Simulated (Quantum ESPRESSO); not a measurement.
# Phonon transport in RbCl (Fm-3m) with pw.x and phono3py, part 3 of 5

How well does the lattice of RbCl conduct heat, and how do the transport settings change the answer?

Measurements to reproduce:
- thermal conductivity 2.8 W/m/K near room temperature (given in “Combining the AFLOW GIBBS and Elastic Libraries to efficiently and robustly screen thermo-mechanical properties of solids”, 2017, arXiv:1611.05714)

Quantum ESPRESSO 7.5; DFT PBE, scalar-relativistic, plane waves, GBRV ultrasoft pseudopotentials.

So far. Step 2 (Probe on a coarse mesh): The start is under 1.1 GPa at this level and looks like an insulator or semiconductor on this mesh. Step 3 (Finding the static equilibrium): After the last step pw.x solved the final cell once more on a basis chosen for it, which moves the energy without moving the atoms. The relaxed cell has a = 6.696 Å (conventional setting).

The database entry behind the starting cell differs from later determinations by our own check (about 0.5 % short), so it need not match the best structure at ambient conditions.

**4. Self-consistent run**

A tight ground state at this cell gives the energy of this member; its pressure is the stress at this cutoff, which can carry an offset from the finite basis.

Input file scf.in:

```
 &control
    calculation='scf',
    prefix='x',
    outdir='./tmp',
    pseudo_dir='./pseudo',
    tprnfor=.true.,
    tstress=.true.,
 /
 &system
    ibrav=0,
    nat=2,
    ntyp=2,
    ecutwfc=40.0,
    ecutrho=240.0,
    occupations='fixed',
    nbnd=10,
 /
 &electrons
    conv_thr=1.0d-12,
    mixing_beta=0.7,
    electron_maxstep=100,
 /
ATOMIC_SPECIES
 Rb     85.4678  Rb.upf
 Cl     35.4500  Cl.upf
CELL_PARAMETERS angstrom
     0.000000000    3.348148493    3.348148493
     3.348148493    0.000000000    3.348148493
     3.348148493    3.348148493    0.000000000
ATOMIC_POSITIONS crystal
 Rb     0.000000000   0.000000000   0.000000000
 Cl     0.500000000   0.500000000   0.500000000
K_POINTS automatic
 8 8 8 0 0 0
```

On the command line:

```console
OMP_NUM_THREADS=1 mpirun -n 8 pw.x -nk 8 -in scf.in > scf.out
```

Output:

```text
[banner, memory and clock lines left out]
Program PWSCF v.7.5

     Message from routine setup:
     using ibrav=0 with symmetry is DISCOURAGED, use correct ibrav instead

     G-vector sticks info

     bravais-lattice index     =            0
     lattice parameter (alat)  =       8.9478  a.u.
     unit-cell volume          =     506.5715 (a.u.)^3
     number of atoms/cell      =            2
     number of atomic types    =            2
     number of electrons       =        16.00
     number of Kohn-Sham states=           10
     kinetic-energy cutoff     =      40.0000  Ry
     charge density cutoff     =     240.0000  Ry
     scf convergence threshold =      1.0E-12
     mixing beta               =       0.7000
     number of iterations used =            8  plain     mixing
     Exchange-correlation=  SLA  PW   PBX  PBC
                           (   1   4   3   4   0   0   0)

     celldm(1)=   8.947848  celldm(2)=   0.000000  celldm(3)=   0.000000
     celldm(4)=   0.000000  celldm(5)=   0.000000  celldm(6)=   0.000000

     crystal axes: (cart. coord. in units of alat)
               a(1) = (   0.000000   0.707107   0.707107 )
               a(2) = (   0.707107   0.000000   0.707107 )
               a(3) = (   0.707107   0.707107   0.000000 )

     reciprocal axes: (cart. coord. in units 2 pi/alat)
               b(1) = ( -0.707107  0.707107  0.707107 )
               b(2) = (  0.707107 -0.707107  0.707107 )
               b(3) = (  0.707107  0.707107 -0.707107 )

     PseudoPot. # 1 for Rb read from file:
     ./pseudo/Rb.upf
     Pseudo is Ultrasoft + core correction, Zval =  9.0
     Using radial grid of  881 points,  6 beta functions with:
                l(1) =   0
                l(2) =   0
                l(3) =   1
                l(4) =   1
                l(5) =   2
                l(6) =   2
     Q(r) pseudized with  8 coefficients,  rinner =    1.900   1.900   1.900
                                                       1.900   1.900

     PseudoPot. # 2 for Cl read from file:
     ./pseudo/Cl.upf
     Pseudo is Ultrasoft + core correction, Zval =  7.0
     Using radial grid of  909 points,  6 beta functions with:
                l(1) =   0
                l(2) =   0
                l(3) =   1
                l(4) =   1
                l(5) =   2
                l(6) =   2
     Q(r) pseudized with  8 coefficients,  rinner =    1.300   1.300   1.300
                                                       1.300   1.300

     atomic species   valence    mass     pseudopotential
     Rb                9.00    85.46780     Rb( 1.00)
     Cl                7.00    35.45000     Cl( 1.00)

     48 Sym. Ops., with inversion, found

   Cartesian axes

     site n.     atom                  positions (alat units)
         1        Rb     tau(   1) = (   0.0000000   0.0000000   0.0000000  )
         2        Cl     tau(   2) = (   0.7071068   0.7071068   0.7071068  )

     number of k points=    29
                       cart. coord. in units 2pi/alat
        k(    1) = (   0.0000000   0.0000000   0.0000000), wk =   0.0039062
        k(    2) = (   0.0883883   0.0883883  -0.0883883), wk =   0.0312500
        k(    3) = (   0.1767767   0.1767767  -0.1767767), wk =   0.0312500
        k(    4) = (   0.2651650   0.2651650  -0.2651650), wk =   0.0312500
        k(    5) = (  -0.3535534  -0.3535534   0.3535534), wk =   0.0156250
        k(    6) = (   0.1767767   0.0000000   0.0000000), wk =   0.0234375
        k(    7) = (   0.2651650   0.0883883  -0.0883883), wk =   0.0937500
        k(    8) = (   0.3535534   0.1767767  -0.1767767), wk =   0.0937500
        k(    9) = (  -0.2651650  -0.4419417   0.4419417), wk =   0.0937500
        k(   10) = (  -0.1767767  -0.3535534   0.3535534), wk =   0.0937500
        k(   11) = (  -0.0883883  -0.2651650   0.2651650), wk =   0.0937500
        k(   12) = (   0.0000000  -0.1767767   0.1767767), wk =   0.0468750
        k(   13) = (   0.3535534   0.0000000   0.0000000), wk =   0.0234375
        k(   14) = (   0.4419417   0.0883883  -0.0883883), wk =   0.0937500
        k(   15) = (  -0.1767767  -0.5303301   0.5303301), wk =   0.0937500
        k(   16) = (  -0.0883883  -0.4419417   0.4419417), wk =   0.0937500
[...]
k(   22) = (   0.3535534   0.1767767   0.0000000), wk =   0.0937500
        k(   23) = (  -0.2651650  -0.4419417   0.6187184), wk =   0.1875000
        k(   24) = (  -0.1767767  -0.3535534   0.5303301), wk =   0.0937500
        k(   25) = (  -0.1767767  -0.5303301   0.7071068), wk =   0.0937500
        k(   26) = (  -0.0883883  -0.4419417   0.6187184), wk =   0.1875000
        k(   27) = (   0.0000000  -0.3535534   0.5303301), wk =   0.0937500
        k(   28) = (  -0.7071068   0.1767767  -0.0000000), wk =   0.0468750
        k(   29) = (  -0.7071068   0.3535534   0.0000000), wk =   0.0234375

     Dense  grid:    31879 G-vectors     FFT dimensions: (  45,  45,  45)

     Smooth grid:    17261 G-vectors     FFT dimensions: (  40,  40,  40)

     Initial potential from superposition of free atoms

     starting charge      15.4945, renormalised to      16.0000

     negative rho (up, down):  9.073E-02 0.000E+00
     Starting wfcs are   14 randomized atomic wfcs

     per-process dynamical memory:    34.6 Mb

     Self-consistent Calculation

     iteration #  1     ecut=    40.00 Ry     beta= 0.70
     Davidson diagonalization with overlap
     ethr =  1.00E-02,  avg # of iterations =  2.9

     Threshold (ethr) on eigenvalues was too large:
     Diagonalizing with lowered threshold

     Davidson diagonalization with overlap
     ethr =  5.02E-04,  avg # of iterations =  1.3

     negative rho (up, down):  8.704E-02 0.000E+00

     total energy              =     -86.70920785 Ry
     estimated scf accuracy    <       0.08159115 Ry

     iteration #  2     ecut=    40.00 Ry     beta= 0.70
     Davidson diagonalization with overlap
     ethr =  5.10E-04,  avg # of iterations =  2.2

     negative rho (up, down):  8.756E-02 0.000E+00

     total energy              =     -86.73206792 Ry
     estimated scf accuracy    <       0.01795718 Ry

     iteration #  3     ecut=    40.00 Ry     beta= 0.70
     Davidson diagonalization with overlap
     ethr =  1.12E-04,  avg # of iterations =  2.0

     negative rho (up, down):  8.772E-02 0.000E+00

     total energy              =     -86.73560817 Ry
     estimated scf accuracy    <       0.00044510 Ry

     iteration #  4     ecut=    40.00 Ry     beta= 0.70
     Davidson diagonalization with overlap
     ethr =  2.78E-06,  avg # of iterations =  4.5

     negative rho (up, down):  8.762E-02 0.000E+00

     total energy              =     -86.73568973 Ry
     estimated scf accuracy    <       0.00002338 Ry

     iteration #  5     ecut=    40.00 Ry     beta= 0.70
     Davidson diagonalization with overlap
     ethr =  1.46E-07,  avg # of iterations =  2.5

     negative rho (up, down):  8.757E-02 0.000E+00

     total energy              =     -86.73569418 Ry
     estimated scf accuracy    <       0.00000044 Ry

     iteration #  6     ecut=    40.00 Ry     beta= 0.70
     Davidson diagonalization with overlap
     ethr =  2.78E-09,  avg # of iterations =  4.2

     negative rho (up, down):  8.756E-02 0.000E+00

     total energy              =     -86.73569464 Ry
     estimated scf accuracy    <       0.00000005 Ry

     iteration #  7     ecut=    40.00 Ry     beta= 0.70
     Davidson diagonalization with overlap
     ethr =  3.37E-10,  avg # of iterations =  2.6

     negative rho (up, down):  8.756E-02 0.000E+00

     total energy              =     -86.73569466 Ry
     estimated scf accuracy    <          7.0E-10 Ry

     iteration #  8     ecut=    40.00 Ry     beta= 0.70
     Davidson diagonalization with overlap
     ethr =  4.36E-12,  avg # of iterations =  3.3

     negative rho (up, down):  8.756E-02 0.000E+00

     total energy              =     -86.73569466 Ry
     estimated scf accuracy    <          6.5E-11 Ry

     iteration #  9     ecut=    40.00 Ry     beta= 0.70
     Davidson diagonalization with overlap
     ethr =  4.04E-13,  avg # of iterations =  2.6

     negative rho (up, down):  8.756E-02 0.000E+00

     total energy              =     -86.73569466 Ry
     estimated scf accuracy    <          1.2E-11 Ry

     iteration # 10     ecut=    40.00 Ry     beta= 0.70
     Davidson diagonalization with overlap
     ethr =  1.00E-13,  avg # of iterations =  2.3

     negative rho (up, down):  8.756E-02 0.000E+00

     End of self-consistent calculation

          k = 0.0000 0.0000 0.0000 (  2109 PWs)   bands (ev):

   -23.3173 -11.2143  -7.3617  -7.3617  -7.3617   0.7383   0.7383   0.7383
     5.5771   8.6877

          k = 0.0884 0.0884-0.0884 (  2139 PWs)   bands (ev):

   -23.3155 -11.2213  -7.3634  -7.3634  -7.3593   0.5981   0.6928   0.6928
     5.9200   8.5677

          k = 0.1768 0.1768-0.1768 (  2160 PWs)   bands (ev):

   -23.3112 -11.2382  -7.3674  -7.3674  -7.3539   0.3028   0.5865   0.5865
     6.7803   8.4411

          k = 0.2652 0.2652-0.2652 (  2162 PWs)   bands (ev):

   -23.3070 -11.2549  -7.3714  -7.3714  -7.3486   0.0495   0.4851   0.4851
     7.7753   8.4863

          k =-0.3536-0.3536 0.3536 (  2138 PWs)   bands (ev):

   -23.3052 -11.2618  -7.3730  -7.3730  -7.3465  -0.0465   0.4444   0.4444
     8.3054   8.5230

          k = 0.1768 0.0000 0.0000 (  2149 PWs)   bands (ev):

   -23.3149 -11.2214  -7.3737  -7.3737  -7.3469   0.5149   0.7152   0.7152
     6.0006   8.2954

          k = 0.2652 0.0884-0.0884 (  2158 PWs)   bands (ev):

   -23.3115 -11.2296  -7.3839  -7.3820  -7.3494   0.3218   0.6316   0.6567
     6.6276   8.0888

          k = 0.3536 0.1768-0.1768 (  2150 PWs)   bands (ev):

   -23.3073 -11.2409  -7.3880  -7.3852  -7.3643   0.1438   0.5056   0.5556
     7.5606   8.1687

          k =-0.2652-0.4419 0.4419 (  2166 PWs)   bands (ev):

   -23.3047 -11.2488  -7.3990  -7.3836  -7.3648   0.0380   0.4500   0.4721
     8.2616   8.4495

          k =-0.1768-0.3536 0.3536 (  2155 PWs)   bands (ev):

   -23.3053 -11.2487  -7.4115  -7.3733  -7.3542   0.0466   0.4514   0.4961
     8.0947   8.4889

          k =-0.0884-0.2652 0.2652 (  2155 PWs)   bands (ev):

   -23.3087 -11.2407  -7.4068  -7.3631  -7.3473   0.1833   0.5046   0.6022
     7.2588   8.3300

          k = 0.0000-0.1768 0.1768 (  2153 PWs)   bands (ev):

   -23.3129 -11.2293  -7.3866  -7.3590  -7.3498   0.4074   0.6039   0.6883
     6.4025   8.3689

          k = 0.3536 0.0000 0.0000 (  2141 PWs)   bands (ev):

   -23.3094 -11.2200  -7.4028  -7.4028  -7.3759   0.2611   0.6713   0.6713
     6.8960   7.6295

          k = 0.4419 0.0884-0.0884 (  2155 PWs)   bands (ev):

   -23.3061 -11.2148  -7.4266  -7.4131  -7.4092   0.2379   0.5904   0.6214
     7.5141   7.5907

          k =-0.1768-0.5303 0.5303 (  2166 PWs)   bands (ev):

   -23.3035 -11.2170  -7.4694  -7.4090  -7.4001   0.2379   0.4749   0.5391
[...]
k =-0.0884-0.4419 0.4419 (  2170 PWs)   bands (ev):

   -23.3032 -11.2255  -7.4813  -7.3927  -7.3780   0.1683   0.4727   0.4913
[...]
k = 0.0000-0.3536 0.3536 (  2151 PWs)   bands (ev):

[...]
k = 0.5303-0.0000 0.0000 (  2156 PWs)   bands (ev):

[...]
k =-0.0884-0.6187 0.6187 (  2167 PWs)   bands (ev):

[...]
k = 0.0000-0.5303 0.5303 (  2171 PWs)   bands (ev):

[...]
k =-0.7071 0.0000 0.0000 (  2200 PWs)   bands (ev):

[...]
k = 0.3536 0.1768 0.0000 (  2155 PWs)   bands (ev):

   -23.3082 -11.2299  -7.4182  -7.3794  -7.3660   0.2121   0.5462   0.6363
     7.2489   7.9283

          k =-0.2652-0.4419 0.6187 (  2165 PWs)   bands (ev):

   -23.3048 -11.2301  -7.4410  -7.4095  -7.3619   0.1573   0.4696   0.5542
     8.0200   8.1331

          k =-0.1768-0.3536 0.5303 (  2174 PWs)   bands (ev):

   -23.3034 -11.2301  -7.4417  -7.4327  -7.3585   0.1450   0.4734   0.4753
     8.3346   8.4520

          k =-0.1768-0.5303 0.7071 (  2170 PWs)   bands (ev):

   -23.3036 -11.2036  -7.4822  -7.4499  -7.3916   0.2935   0.5221   0.6003
     7.5032   8.2091

          k =-0.0884-0.4419 0.6187 (  2179 PWs)   bands (ev):

   -23.3022 -11.2033  -7.5100  -7.4648  -7.3694   0.3183   0.4693   0.5330
     7.8685   8.7604

          k = 0.0000-0.3536 0.5303 (  2172 PWs)   bands (ev):

   -23.3027 -11.2143  -7.4927  -7.4482  -7.3573   0.2341   0.4741   0.5179
     8.2877   8.4048

          k =-0.7071 0.1768-0.0000 (  2170 PWs)   bands (ev):

   -23.3017 -11.1842  -7.5532  -7.4630  -7.3998   0.4377   0.4862   0.5896
     7.3483   9.0159

          k =-0.7071 0.3536 0.0000 (  2180 PWs)   bands (ev):

   -23.3016 -11.1974  -7.5082  -7.5082  -7.3550   0.3442   0.5021   0.5021
     8.3281   8.3281

     highest occupied, lowest unoccupied level (ev):     0.7383    5.5771

!    total energy              =     -86.73569466 Ry
     estimated scf accuracy    <          1.3E-13 Ry

     The total energy is the sum of the following terms:
     one-electron contribution =     -22.47449796 Ry
     hartree contribution      =      16.30768603 Ry
     xc contribution           =     -22.61655818 Ry
     ewald contribution        =     -57.95232455 Ry

     convergence has been achieved in  10 iterations

     negative rho (up, down):  8.756E-02 0.000E+00

     Forces acting on atoms (cartesian axes, Ry/au):

     atom    1 type  1   force =    -0.00000000    0.00000000    0.00000000
     atom    2 type  2   force =    -0.00000000   -0.00000000    0.00000000

     Total force =     0.000000     Total SCF correction =     0.000000

     Computing stress (Cartesian axis) and pressure

     negative rho (up, down):  8.756E-02 0.000E+00
          total   stress  (Ry/bohr**3)                   (kbar)     P=        0.03
   0.00000021   0.00000000   0.00000000            0.03        0.00        0.00
   0.00000000   0.00000021   0.00000000            0.00        0.03        0.00
   0.00000000   0.00000000   0.00000021            0.00        0.00        0.03

     XML data file, charge density, pseudopotentials, collected wavefunctions
```

Wall time 4.4 s (8 MPI ranks of Arm Neoverse V1, shared host).

On a basis chosen for the relaxed cell the pressure is 0.0030 GPa, small enough for phonons.

(Continued in part 4 of 5.)

[Logs are printed without paths, hosts, clocks, repeated set-up lines and the standing remarks that a program may print on its own settings, such as how far it seeks lower states.]

[Hosts, paths, dates, database ids (printed as entryN), source tags and the programs' standing remarks are cut or masked in the printed files.]

[A step with changed settings may run another functional than the one named; its input shows which.]

[Of the runs on displaced cells, only some may be shown.]
